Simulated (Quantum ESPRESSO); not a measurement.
# AlN (F-43m): functionals and potentials for phonons, part 3 of 4

Wanted: the same phonon run on AlN (F-43m) at several levels.

Quantum ESPRESSO 7.5; DFT LDA, scalar-relativistic, plane waves, PseudoDojo norm-conserving pseudopotentials.

So far, mean static dielectric tensor (ions relaxed, fixed cell): step 6 (zone-centre analysis) 8.25.

## (10) Zone-centre response, PBE, PseudoDojo NC

Level of this step: DFT PBE, scalar-relativistic, plane waves, PseudoDojo norm-conserving pseudopotentials (Quantum ESPRESSO).

It starts from a fresh copy of the ground state of step 9.

ph.in

```
phonons
 &inputph
    prefix='x',
    outdir='./tmp',
    fildyn='g.dyn',
    tr2_ph=1.0d-18,
    epsil=.true.,
 /
0.000000000000 0.000000000000 0.000000000000
```

The run is started by

```
> OMP_NUM_THREADS=1 mpirun -n 4 ph.x -nk 4 -in ph.in > ph.out
```

Output:

```text
[banners, grids, parts of the stress and lines that vanish by symmetry left out]
[banner, memory and clock lines left out]
Program PHONON v.7.5

[...]
Exchange-correlation= PBE
                           (   1   4   3   4   0   0   0)
[...]
kinetic-energy cut-off    =      84.0000  Ry
     charge density cut-off    =     336.0000  Ry
     convergence threshold     =      1.0E-18
[...]
Exchange-correlation= PBE
                           (   1   4   3   4   0   0   0)
[...]
q = (   0.0000000   0.0000000   0.0000000 )
     25 Sym.Ops. (with q -> -q+G )
     G cutoff =  294.2571  (  15065 G-vectors)     FFT grid: ( 36, 36, 36)
     number of k points=    29
[...]
Mode symmetry, T_d (-43m)  point group:
[...]
Dielectric constant
[...]
End of electric fields calculation
          Dielectric constant in cartesian axis
          (       4.596023237       0.000000000      -0.000000000 )
[...]
Ey  (       -0.00000        2.52583       -0.00000 )
      Ez  (        0.00000       -0.00000        2.52583 )
           atom    2  N     Mean Z*:       -2.52897
      Ex  (       -2.52897       -0.00000       -0.00000 )
      Ey  (       -0.00000       -2.52897        0.00000 )
      Ez  (       -0.00000        0.00000       -2.52897 )
          Effective charges Sum: Mean:       -0.00314
[...]
Effective charges (d Force / dE) in cartesian axis with asr applied:
           atom    1  Al    Mean Z*:        2.52740
[...]
atom    2  N     Mean Z*:       -2.52740
[...]
q = (    0.000000000   0.000000000   0.000000000 )
[...]
freq (    1) =      -0.052623 [THz] =      -1.755302 [cm-1]
     freq (    2) =      -0.052623 [THz] =      -1.755302 [cm-1]
     freq (    3) =      -0.052623 [THz] =      -1.755302 [cm-1]
     freq (    4) =      19.263307 [THz] =     642.554750 [cm-1]
     freq (    5) =      19.263307 [THz] =     642.554750 [cm-1]
     freq (    6) =      19.263307 [THz] =     642.554750 [cm-1]
[...]
Mode symmetry, T_d (-43m)  point group:
     freq (   1-   3) =         -1.8  [cm-1]   --> T_2  G_15 P_4   I+R
     freq (   4-   6) =        642.6  [cm-1]   --> T_2  G_15 P_4   I+R
```

It took 41 s on 4 MPI ranks of Intel Xeon at 2.70GHz, shared host.

Read from the output:

```yaml
miss_of_the_charge_sum_rule: 0.003140 e
largest_acoustic_frequency_at_the_zone_centre_before_the_sum_rule: -1.76 cm⁻¹
highest_optical_zone_centre_mode_no_lo_to_term: 642.5 cm⁻¹
lowest_optical_zone_centre_mode: 642.5 cm⁻¹
mean_high_frequency_dielectric_constant: 4.596
largest_born_charge_in_size_third_of_the_trace: 2.529 e
```

Born charge (rows field, columns displacement), before the sum rule (e), principal values of the symmetric part by kind of site:

| atom | atoms with these values | low | middle | high | mean |
| --- | --- | --- | --- | --- | --- |
| Al1 | 1 | 2.53 | 2.53 | 2.53 | 2.53 |
| N2 | 1 | -2.53 | -2.53 | -2.53 | -2.53 |

In full for Al1:

```
2.53 0.00 0.00
0.00 2.53 0.00
0.00 0.00 2.53
```

The acoustic modes at Γ come out as far as 1.8 cm⁻¹ from zero, where they should vanish, a small numerical error; the Born charges miss their sum rule by 0.0031 e, which is good.

## (11) Modes with the sum rule, PBE, PseudoDojo NC

dynmat.in

```
 &input
    fildyn='g.dyn',
    asr='simple',
    fileig='dynmat.eig',
    lperm=.true.,
 /
```

The run is started by

```
> dynmat.x -in dynmat.in > dynmat.out
```

Output:

```text
[banners, grids, parts of the stress and lines that vanish by symmetry left out]
[banner, memory and clock lines left out]
Program DYNMAT v.7.5

     Reading Dynamical Matrix from file g.dyn
     ...Force constants read
     ...epsilon and Z* read
     A direction for q was not specified:TO-LO splitting will be absent

     Polarizability (A^3 units)
     multiply by 0.454820 for Clausius-Mossotti correction
         6.095680    0.000000   -0.000000
         0.000000    6.095680    0.000000
[...]
IR activities are in (D/A)^2/amu units

# mode   [cm-1]    [THz]      IR
    1      0.00    0.0000    0.0000
    2      0.00    0.0000    0.0000
    3      0.00    0.0000    0.0000
    4    642.56   19.2634   15.9833
    5    642.56   19.2634   15.9833
    6    642.56   19.2634   15.9833

Electronic dielectric permittivity tensor (relative, adimensional)
[...]
... with zone-center polar mode contributions
[...]
-0.000000    8.472025   -0.000000
        -0.000000   -0.000000    8.472025
```

Wall time 0.72 s (1 thread).

This step gave:

```yaml
highest_optical_zone_centre_mode_no_lo_to_term: 642.6 cm⁻¹
lowest_optical_zone_centre_mode: 642.6 cm⁻¹
mean_static_dielectric_constant: 8.472
```

Unit eigenvectors of the mass-weighted matrix after the sum rule; no LO-TO term. Modes at Γ, with each element's share of the kinetic energy:

| mode | frequency (cm⁻¹) | symmetry | Al % | N % |
| --- | --- | --- | --- | --- |
| 1 | 0.0 | acoustic | 66 | 34 |
| 2 | 0.0 | acoustic | 66 | 34 |
| 3 | 0.0 | acoustic | 66 | 34 |
| 4 | 642.6 | T2 | 34 | 66 |
| 5 | 642.6 | T2 | 34 | 66 |
| 6 | 642.6 | T2 | 34 | 66 |

With PBE and PseudoDojo NC the highest optical mode lies at 643 cm⁻¹, -4.0 % from the first level, in a cell 4.7 % larger.

## (12) A frozen mode, PBE, PseudoDojo NC

The atoms are moved along one mode, by 0.015 Å at most in any Cartesian component, and the restoring forces give its frequency without the response code: a check of the response kernel of this functional.

frozen.in

```
 &control
    calculation='scf',
    prefix='x',
    outdir='./tmp',
    pseudo_dir='./pseudo',
    tprnfor=.true.,
 /
 &system
    ibrav=0,
    nat=2,
    ntyp=2,
    ecutwfc=84.0,
    occupations='fixed',
    nbnd=6,
 /
 &electrons
    conv_thr=1.0d-11,
    mixing_beta=0.7,
    electron_maxstep=100,
 /
ATOMIC_SPECIES
 Al     26.9815  Al.upf
 N      14.0070  N.upf
CELL_PARAMETERS angstrom
     0.000000000    2.200188267    2.200188267
     2.200188267    0.000000000    2.200188267
     2.200188267    2.200188267    0.000000000
ATOMIC_POSITIONS crystal
 Al     0.001769776  -0.001769776  -0.001769776
 N      0.746591201   0.753408799   0.753408799
K_POINTS automatic
 8 8 8 0 0 0
```

The run is started by

```
> OMP_NUM_THREADS=1 mpirun -n 4 pw.x -nk 4 -in frozen.in > frozen.out
```

Output:

```text
[banners, grids, parts of the stress and lines that vanish by symmetry left out]
[banner, memory and clock lines left out]
Program PWSCF v.7.5

     Message from routine setup:
     using ibrav=0 with symmetry is DISCOURAGED, use correct ibrav instead

     G-vector sticks info

     bravais-lattice index     =            0
     lattice parameter (alat)  =       5.8800  a.u.
     unit-cell volume          =     143.7494 (a.u.)^3
     number of atoms/cell      =            2
     number of atomic types    =            2
     number of electrons       =         8.00
     number of Kohn-Sham states=            6
     kinetic-energy cutoff     =      84.0000  Ry
     charge density cutoff     =     336.0000  Ry
     scf convergence threshold =      1.0E-11
     mixing beta               =       0.7000
     number of iterations used =            8  plain     mixing
     Exchange-correlation= PBE
                           (   1   4   3   4   0   0   0)

     celldm(1)=   5.879951  celldm(2)=   0.000000  celldm(3)=   0.000000
     celldm(4)=   0.000000  celldm(5)=   0.000000  celldm(6)=   0.000000

     crystal axes: (cart. coord. in units of alat)
               a(1) = (   0.000000   0.707107   0.707107 )
               a(2) = (   0.707107   0.000000   0.707107 )
               a(3) = (   0.707107   0.707107   0.000000 )

     reciprocal axes: (cart. coord. in units 2 pi/alat)
               b(1) = ( -0.707107  0.707107  0.707107 )
               b(2) = (  0.707107 -0.707107  0.707107 )
               b(3) = (  0.707107  0.707107 -0.707107 )

     PseudoPot. # 1 for Al read from file:
     ./pseudo/Al.upf
     Pseudo is Norm-conserving + core correction, Zval =  3.0
     Using radial grid of 1876 points,  6 beta functions with:
                l(1) =   0
                l(2) =   0
                l(3) =   1
                l(4) =   1
                l(5) =   2
                l(6) =   2

     PseudoPot. # 2 for N  read from file:
     ./pseudo/N.upf
     Pseudo is Norm-conserving + core correction, Zval =  5.0
     Using radial grid of 1058 points,  4 beta functions with:
                l(1) =   0
                l(2) =   0
                l(3) =   1
                l(4) =   1

     atomic species   valence    mass     pseudopotential
     Al                3.00    26.98150     Al( 1.00)
     N                 5.00    14.00700     N ( 1.00)

      4 Sym. Ops. (no inversion) found

   Cartesian axes

     site n.     atom                  positions (alat units)
         1        Al     tau(   1) = (  -0.0025028   0.0000000  -0.0000000  )
         2        N      tau(   2) = (   1.0654809   1.0606602   1.0606602  )

     number of k points=    95
                       cart. coord. in units 2pi/alat
        k(    1) = (   0.0000000   0.0000000   0.0000000), wk =   0.0039062
        k(    2) = (   0.0883883   0.0883883  -0.0883883), wk =   0.0156250
        k(    3) = (   0.1767767   0.1767767  -0.1767767), wk =   0.0156250
        [... further k-points left out ...]

     Dense  grid:    15065 G-vectors     FFT dimensions: (  36,  36,  36)

     Initial potential from superposition of free atoms

     starting charge       7.9975, renormalised to       8.0000
     Starting wfcs are    8 randomized atomic wfcs

     per-process dynamical memory:    18.2 Mb

     Self-consistent Calculation

     iteration #  1     ecut=    84.00 Ry     beta= 0.70
     Davidson diagonalization with overlap
     ethr =  1.00E-02,  avg # of iterations =  3.4

     total energy              =     -25.33125012 Ry
     estimated scf accuracy    <       0.60011826 Ry

     iteration #  2     ecut=    84.00 Ry     beta= 0.70
     Davidson diagonalization with overlap
     ethr =  7.50E-03,  avg # of iterations =  2.0

     total energy              =     -25.51486001 Ry
     estimated scf accuracy    <       0.41765166 Ry

     iteration #  3     ecut=    84.00 Ry     beta= 0.70
     Davidson diagonalization with overlap
     ethr =  5.22E-03,  avg # of iterations =  2.0

     total energy              =     -25.58087677 Ry
     estimated scf accuracy    <       0.00529882 Ry

     iteration #  4     ecut=    84.00 Ry     beta= 0.70
     Davidson diagonalization with overlap
     ethr =  6.62E-05,  avg # of iterations =  5.1

     total energy              =     -25.58468242 Ry
     estimated scf accuracy    <       0.01067538 Ry

     iteration #  5     ecut=    84.00 Ry     beta= 0.70
     Davidson diagonalization with overlap
     ethr =  6.62E-05,  avg # of iterations =  2.0

     total energy              =     -25.58513149 Ry
     estimated scf accuracy    <       0.00103751 Ry

     iteration #  6     ecut=    84.00 Ry     beta= 0.70
     Davidson diagonalization with overlap
     ethr =  1.30E-05,  avg # of iterations =  2.8

     total energy              =     -25.58545635 Ry
     estimated scf accuracy    <       0.00000721 Ry

     iteration #  7     ecut=    84.00 Ry     beta= 0.70
     Davidson diagonalization with overlap
     ethr =  9.01E-08,  avg # of iterations =  5.5

     total energy              =     -25.58544964 Ry
     estimated scf accuracy    <       0.00008939 Ry

     iteration #  8     ecut=    84.00 Ry     beta= 0.70
     Davidson diagonalization with overlap
     ethr =  9.01E-08,  avg # of iterations =  2.3

     total energy              =     -25.58544634 Ry
     estimated scf accuracy    <       0.00001764 Ry

     iteration #  9     ecut=    84.00 Ry     beta= 0.70
     Davidson diagonalization with overlap
     ethr =  9.01E-08,  avg # of iterations =  2.1

     total energy              =     -25.58545034 Ry
     estimated scf accuracy    <       0.00000002 Ry

     iteration # 10     ecut=    84.00 Ry     beta= 0.70
     Davidson diagonalization with overlap
     ethr =  2.18E-10,  avg # of iterations =  4.6

     total energy              =     -25.58545041 Ry
     estimated scf accuracy    <          7.9E-10 Ry

     iteration # 11     ecut=    84.00 Ry     beta= 0.70
     Davidson diagonalization with overlap
     ethr =  9.88E-12,  avg # of iterations =  4.9

     total energy              =     -25.58545039 Ry
     estimated scf accuracy    <       0.00000008 Ry

     iteration # 12     ecut=    84.00 Ry     beta= 0.70
     Davidson diagonalization with overlap
     ethr =  9.88E-12,  avg # of iterations =  4.7

     total energy              =     -25.58545040 Ry
     estimated scf accuracy    <          1.8E-10 Ry

     iteration # 13     ecut=    84.00 Ry     beta= 0.70
     Davidson diagonalization with overlap
     ethr =  2.21E-12,  avg # of iterations =  2.1

     End of self-consistent calculation

          k = 0.0000 0.0000 0.0000 (  1893 PWs)   bands (ev):

    -8.1111   6.6690   6.7292   6.7874  10.7259  19.0935

          k = 0.0884 0.0884-0.0884 (  1880 PWs)   bands (ev):

    -7.8902   5.5822   6.5917   6.6708  11.6817  18.5159

     [... levels at further k-points left out ...]

     highest occupied, lowest unoccupied level (ev):     6.7874   10.0406

!    total energy              =     -25.58545040 Ry
     estimated scf accuracy    <          7.1E-12 Ry

     The total energy is the sum of the following terms:
     one-electron contribution =      -1.16280978 Ry
     hartree contribution      =       5.68533774 Ry
     xc contribution           =      -8.46929022 Ry
     ewald contribution        =     -21.63868814 Ry

     convergence has been achieved in  13 iterations

     Forces acting on atoms (cartesian axes, Ry/au):

     atom    1 type  1   force =     0.01240158   -0.00000000    0.00000000
     atom    2 type  2   force =    -0.01240158    0.00000000   -0.00000000

     Total force =     0.017538     Total SCF correction =     0.000000

     XML data file, charge density, pseudopotentials, collected wavefunctions
```

Run time: 14 s. Hardware: 4 MPI ranks.

Numbers from this step:

* gap on the k-mesh: 3.253 eV
* frequency from the forces: 642.4 cm⁻¹
* frequency from linear response: 642.6 cm⁻¹

The forces give 642.4 cm⁻¹ against 642.6 cm⁻¹ from linear response after the sum rule.

## (13) The LO-TO splitting (0 0 1)

dynmat.in

```
 &input
    fildyn='g.dyn',
    asr='simple',
    fileig='dynmat.eig',
    q(1)=0.0,
    q(2)=0.0,
    q(3)=1.0,
 /
```

The run is started by

```
> dynmat.x -in dynmat.in > dynmat.out
```

Output:

```text
[banner, memory and clock lines left out]
Program DYNMAT v.7.5

     Reading Dynamical Matrix from file g.dyn
     ...Force constants read
     ...epsilon and Z* read

     Polarizability (A^3 units)
     multiply by 0.454820 for Clausius-Mossotti correction
         6.095680    0.000000   -0.000000
         0.000000    6.095680    0.000000
        -0.000000   -0.000000    6.095680

     IR activities are in (D/A)^2/amu units

# mode   [cm-1]    [THz]      IR
    1     -0.00   -0.0000    0.0000
    2      0.00    0.0000    0.0000
    3      0.00    0.0000    0.0000
    4    642.56   19.2634   15.9833
    5    642.56   19.2634   15.9833
    6    872.40   26.1539   15.9833
```

Elapsed: 0.74 s, on 1 thread.

Numbers from this step:

```
highest mode moved by the LO-TO term : 872.4 cm⁻¹
```

Zone-centre frequencies as printed; negative means imaginary. Modes:

| mode | frequency (cm⁻¹) |
| --- | --- |
| 1 | 0 |
| 2 | 0 |
| 3 | 0 |
| 4 | 642.6 |
| 5 | 642.6 |
| 6 | 872.4 |

The field moves one mode, from 643 to 872 cm⁻¹; the others stay.

## (14) Relaxation, PBEsol, PseudoDojo NC

The potential files change with the level, under the same file names as before.

This step: DFT PBEsol, scalar-relativistic, plane waves, PseudoDojo norm-conserving pseudopotentials (Quantum ESPRESSO 7.5).

relax.in

```
 &control
    calculation='vc-relax',
    prefix='x',
    outdir='./tmp',
    pseudo_dir='./pseudo',
    tprnfor=.true.,
    tstress=.true.,
    forc_conv_thr=2.0d-05,
    etot_conv_thr=1.0d-07,
    nstep=40,
 /
 &system
    ibrav=0,
    nat=2,
    ntyp=2,
    ecutwfc=101,
    occupations='fixed',
    nbnd=6,
 /
 &electrons
    conv_thr=1.0d-11,
    mixing_beta=0.7,
    electron_maxstep=100,
 /
 &ions
 /
 &cell
    press_conv_thr=0.2,
 /
ATOMIC_SPECIES
 Al     26.9815  Al.upf
 N      14.0070  N.upf
CELL_PARAMETERS angstrom
     0.000000000    2.166501354    2.166501354
     2.166501354    0.000000000    2.166501354
     2.166501354    2.166501354    0.000000000
ATOMIC_POSITIONS crystal
 Al     0.000000000   0.000000000   0.000000000
 N      0.750000000   0.750000000   0.750000000
K_POINTS automatic
 8 8 8 0 0 0
```

The run is started by

```
> OMP_NUM_THREADS=1 mpirun -n 4 pw.x -nk 4 -in relax.in > relax.out
```

Output:

```text
[banners, grids, parts of the stress and lines that vanish by symmetry left out]
[banner, memory and clock lines left out]
Program PWSCF v.7.5

[...]
kinetic-energy cutoff     =     101.0000  Ry
     charge density cutoff     =     404.0000  Ry
     scf convergence threshold =      1.0E-11
[...]
energy convergence thresh.=      1.0E-07
     force convergence thresh. =      2.0E-05
     press convergence thresh. =      2.0E-01
     Exchange-correlation= PBESOL
                           (   1   4  10   8   0   0   0)
[...]
24 Sym. Ops. (no inversion) found
[...]
number of k points=    29
[...]
c_bands:  1 eigenvalues not converged
[...]
End of self-consistent calculation
[...]
highest occupied, lowest unoccupied level (ev):     7.1165   10.3160
!    total energy              =     -25.52589078 Ry
[...]
charge density cutoff     =     404.0000  Ry
     scf convergence threshold =      1.0E-13
[...]
press convergence thresh. =      2.0E-01
     Exchange-correlation= PBESOL
                           (   1   4  10   8   0   0   0)
[...]
24 Sym. Ops. (no inversion) found
[...]
number of k points=    29
[...]
c_bands:  1 eigenvalues not converged
     c_bands:  1 eigenvalues not converged
[...]
End of self-consistent calculation
[...]
highest occupied, lowest unoccupied level (ev):     6.8019    9.9872
!    total energy              =     -25.52678309 Ry
[...]
convergence has been achieved in  18 iterations
[...]
atom    1 type  1   force =     0.00000000   -0.00000000   -0.00000000
     atom    2 type  2   force =    -0.00000000    0.00000000    0.00000000
     Total force =     0.000000     Total SCF correction =     0.000000
[...]
total   stress  (Ry/bohr**3)                   (kbar)     P=       -0.02
[...]
XML data file, charge density, pseudopotentials, collected wavefunctions
```

It took 29 s on 4 MPI ranks.

Step by step:

| step | energy less that of the first step (eV) | largest force (eV/Å) | pressure (GPa) | volume (Å³) |
| --- | --- | --- | --- | --- |
| 1 | 0.0000 | 0.0000 | 6.39 | 20.34 |
| 2 | -0.0120 | 0.0000 | -0.48 | 21.01 |
| 3 | -0.0121 | 0.0000 | -0.02 | 20.96 |
| 4 | -0.0121 | 0.0000 | 0.00 | 20.96 |
| 5 | -0.0121 | 0.0000 | 0.00 | 20.96 |

| conventional cell, symmetrised | before | after | change |
| --- | --- | --- | --- |
| a (Å) | 4.333 | 4.377 | +1.0 % |
| b (Å) | 4.333 | 4.377 | +1.0 % |
| c (Å) | 4.333 | 4.377 | +1.0 % |
| volume (Å³/atom) | 10.17 | 10.48 | +3.0 % |

The relaxed structure:

```xyz
2
Lattice="0.0000 2.1883 2.1883 2.1883 0.0000 2.1883 2.1883 2.1883 0.0000" Properties=species:S:1:pos:R:3 pbc="T T T"
Al    0.0000    0.0000    0.0000
N     3.2824    3.2824    3.2824
```

Numbers from this step:

```yaml
volume_per_atom: 10.48 Å³
pressure: -0.002 GPa
gap_on_the_k_mesh: 3.185 eV
```

The volume changes by +3.0 % from the cell with which this run began.

## (15) Ground state, PBEsol, PseudoDojo NC

scf.in

```
 &control
    calculation='scf',
    prefix='x',
    outdir='./tmp',
    pseudo_dir='./pseudo',
    tprnfor=.true.,
    tstress=.true.,
 /
 &system
    ibrav=0,
    nat=2,
    ntyp=2,
    ecutwfc=84.0,
    occupations='fixed',
    nbnd=6,
 /
 &electrons
    conv_thr=1.0d-12,
    mixing_beta=0.7,
    electron_maxstep=100,
 /
ATOMIC_SPECIES
 Al     26.9815  Al.upf
 N      14.0070  N.upf
CELL_PARAMETERS angstrom
     0.000000000    2.188279410    2.188279410
     2.188279410    0.000000000    2.188279410
     2.188279410    2.188279410    0.000000000
ATOMIC_POSITIONS crystal
 Al     0.000000000   0.000000000   0.000000000
 N      0.750000000   0.750000000   0.750000000
K_POINTS automatic
 8 8 8 0 0 0
```

The run is started by

```
> OMP_NUM_THREADS=1 mpirun -n 4 pw.x -nk 4 -in scf.in > scf.out
```

Output:

```text
[banners, grids, parts of the stress and lines that vanish by symmetry left out]
[banner, memory and clock lines left out]
Program PWSCF v.7.5

[...]
kinetic-energy cutoff     =      84.0000  Ry
     charge density cutoff     =     336.0000  Ry
     scf convergence threshold =      1.0E-12
[...]
Exchange-correlation= PBESOL
                           (   1   4  10   8   0   0   0)
[...]
24 Sym. Ops. (no inversion) found
[...]
number of k points=    29
[...]
End of self-consistent calculation
[...]
highest occupied, lowest unoccupied level (ev):     6.8019    9.9872
!    total energy              =     -25.52675590 Ry
[...]
convergence has been achieved in  16 iterations
[...]
atom    1 type  1   force =    -0.00000000   -0.00000000    0.00000000
     atom    2 type  2   force =     0.00000000    0.00000000   -0.00000000
     Total force =     0.000000     Total SCF correction =     0.000000
[...]
total   stress  (Ry/bohr**3)                   (kbar)     P=        0.15
[...]
XML data file, charge density, pseudopotentials, collected wavefunctions
```

The job ended after 6 s (4 MPI ranks).

This step gave:

```yaml
pressure: 0.015 GPa
```

[end of part 3 of 4]

[Host names and launcher messages were left out of these logs when they were recorded.]

[Logs are printed without paths, hosts, clocks, repeated set-up lines and the standing remarks that a program may print on its own settings, such as how far it seeks lower states.]

[Hosts, paths, dates, database ids (printed as entryN), source tags and the programs' standing remarks are cut or masked in the printed files.]
